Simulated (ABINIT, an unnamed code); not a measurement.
**BaTiB2O6 (R-3): changed settings of a GW run in ABINIT**

A base run on BaTiB2O6 (R-3), then changed inputs.

Program: ABINIT 10.8.3. Level of theory: LDA and many-body steps on it, plane waves. Results are calculated unless marked as measured.

This is a report of a sequence of runs, with most program output left out.

**1. Starting point**

The structure is trigonal, space group R-3 (No. 148). The conventional cell has a = 5.021 Å, b = 5.021 Å, c = 16.384 Å, α = 90.00°, β = 90.00°, γ = 120.00°. Nearest to Ba lie 12 O at 2.85 to 3.10 Å. Nearest to Ti lie 6 O at 1.92 Å. Nearest to B lie 3 O at 1.37 Å. Nearest to O lie 1 B at 1.37 Å and 1 Ti at 1.92 Å and 2 Ba at 2.85 to 3.10 Å. Farther neighbours and most contacts between anions are not listed.

The cell and positions come from the Crystallography Open Database and are kept as given unless a step says otherwise. Spin-orbit coupling is left out unless a step names it.

**2. Screening, 2×2×2 mesh, 111 bands, screening to 114.3 eV**

This step: ABINIT 10.8.3; RPA screening on LDA, plane waves, norm-conserving pseudopotentials.

The RPA dielectric matrix is built and inverted for each q.

run.abi reads:

```
acell 3*1.0 Angstrom
rprim 
  2.510250000000 1.449293513209 5.461466666706
  -2.510250000000 1.449293513209 5.461466666706
  0.000000000000 -2.898587026491 5.461466666687
ntypat 4
znucl 56 22 5 8
natom 10
typat 1 2 3 3 4 4 4 4 4 4
xred 
  0.000000000000 0.000000000000 0.000000000000
  0.500000000000 0.500000000000 0.500000000000
  0.765800000000 0.765800000000 0.765800000000
  0.234200000000 0.234200000000 0.234200000000
  0.076700000000 0.577400000000 0.636400000000
  0.636400000000 0.076700000000 0.577400000000
  0.577400000000 0.636400000000 0.076700000000
  0.923300000000 0.422600000000 0.363600000000
  0.363600000000 0.923300000000 0.422600000000
  0.422600000000 0.363600000000 0.923300000000
pp_dirpath "pseudos"
pseudos "Ba.upf, Ti.upf, B.upf, O.upf"
ecut 38
ngkpt 2 2 2
nshiftk 1
shiftk 0 0 0
kptopt 1
chksymbreak 0
istwfk *1
occopt 1
irdwfk 1
optdriver 3
nband 111
ecuteps 4.2
inclvkb 2
awtr 1
symchi 1
indata_prefix "in"
outdata_prefix "out"
tmpdata_prefix "tmp"
```

Command:

```bash
$ OMP_NUM_THREADS=1 mpirun -n 4 abinit run.abi > log
```

It took 2.2 min on 4 MPI ranks of Intel Xeon Platinum 8259CL at 2.50GHz (Skylake/Cascade Lake), shared host; peak memory 1.9 GiB; 8.6 min of CPU time.

This step gave:

* ε∞ with local fields, on this mesh, along the program's q direction: 4.214
* the same without local fields: 4.662
* plasma frequency: 27.21 eV
* plane waves in the screening matrix: 333

Local fields lower ε∞ by 10 %. On a Γ-centred mesh this coarse the value itself is usually too large, while a short band sum pulls it down.

**3. Base**

The self-energy is evaluated for the states that the input lists, and the levels follow from it, in one-shot runs by the linearised quasiparticle equation.

This step: G0W0 on LDA, plane waves, norm-conserving pseudopotentials.

Edit run.abi of step 2 so:

```diff
@@ -31,8 +31,17 @@
 irdwfk 1
-optdriver 3
+optdriver 4
 nband 111
+gwcalctyp 0
+ecutsigx 38
+symsigma 1
+nkptgw 2
+kptgw 
+  0.5000000000 0.5000000000 0.5000000000
+  0.0000000000 0.0000000000 0.0000000000
+bdgw 
+  31 35
+  31 35
 ecuteps 4.2
-inclvkb 2
-awtr 1
-symchi 1
+irdscr 1
+ppmodel 1
 indata_prefix "in"
```

The job ended after 25 s (4 MPI ranks; peak memory 1.8 GiB; 1.7 min of CPU time).

Numbers from this step:

* G0W0 gap on the points computed: 5.018 eV
* starting gap on the mesh: 2.492 eV
* k of the valence top: 0, 0, 0
* k of the conduction bottom: 0.5, 0.5, 0.5
* Z at the valence top: 0.787
* Z at the conduction bottom: 0.791
* least direct G0W0 gap on the computed points: 5.019 eV

The gap on the mesh goes from 2.49 eV to 5.02 eV, a correction of +2.53 eV.

**4. Smaller part of the screening matrix**

Edit run.abi of step 3 so:

```diff
@@ -43,3 +43,3 @@
   31 35
-ecuteps 4.2
+ecuteps 1.1
 irdscr 1
```

Wall time 17 s (4 MPI ranks); peak memory 1.7 GiB.

This step gave:

```
G0W0 gap on the points computed              : 6.455 eV
starting gap on the mesh                     : 2.492 eV
k of the valence top                         : 0, 0, 0
k of the conduction bottom                   : 0.5, 0.5, 0.5
Z at the valence top                         : 0.835
Z at the conduction bottom                   : 0.817
least direct G0W0 gap on the computed points : 6.457 eV
```

**5. A keyword of another program**

Edit run.abi of step 4 so:

```diff
@@ -43,5 +43,6 @@
   31 35
-ecuteps 1.1
+ecuteps 4.2
 irdscr 1
 ppmodel 1
+ecut_chi 100
 indata_prefix "in"
```

Elapsed: 1.3 s, on 4 MPI ranks; peak memory 0.06 GiB.

The run stopped with an error after 1.3 s.

The program's words: Found token: `ECUT_CHI` in the input file. This name is not one of the registered input variable names (see Action: check your input file. Perhaps you mistyped the input variable, or specified "img", although this was not permitted for this input variable.

The fault put into this input: a keyword of another program.

**6. The runs together**

Times are wall times on 4 MPI ranks of Intel Xeon Platinum 8259CL at 2.50GHz (Skylake/Cascade Lake), shared host, good to a factor of about two. A run's time includes the screening step that it read.

```
                                 run   mesh  bands  screening cutoff (eV)  DFT gap (eV)  gap on the mesh (eV)  direct (eV)  ε∞ used     time
                                base  2×2×2    111                  114.3         2.492                 5.018        5.019     4.21  2.6 min
smaller part of the screening matrix  2×2×2    111                   29.9         2.492                 6.455        6.457     4.21  2.5 min
```

**7. Summary of results**

| Item | Value |
| --- | --- |
| base | 5.018 eV |
| smaller part of the screening matrix | 6.455 eV |
| known limits | not at the basis limit; no spin-orbit coupling; coarse k mesh |

In words: Smaller part of the screening matrix: +1.437 eV against base (keys changed: ecuteps). Bands and cutoff are finite, so the gap is not at the basis limit. The miss can reach some tenths of an eV and take either sign; the mesh is an error of its own. In the G0W0 runs levels were corrected at 2 k points alone, so a gap called «on the mesh» is the least over those, and an edge elsewhere would be missed. The 2×2×2 mesh is coarse for this cell, which bears on the long-range parts of exchange and screening. The many-body steps are scalar-relativistic: spin-orbit coupling is not in them.

[Paths, hosts, dates, memory and timing lines, banners, echoed tables and standing remarks are left out of the program output.]

[Logs are printed without paths, hosts, clocks, repeated set-up lines and the standing remarks that a program may print on its own settings, such as how far it seeks lower states.]

[Runs of the session that timed out or met a known fault of the program may be left out.]

[Hosts, paths, dates, database ids (printed as entryN), source tags and the programs' standing remarks are cut or masked in the printed files.]

[G0W0 gaps are taken among the corrected bands and points alone; a level outside them can change the order at an edge.]

[Where the unnamed code stands beside ABINIT at settings called matched, ABINIT's density can come from a denser mesh and the files from another edition; pairs whose starting gaps differed by over 0.03 eV were left out, so agreement reads better than it is.]
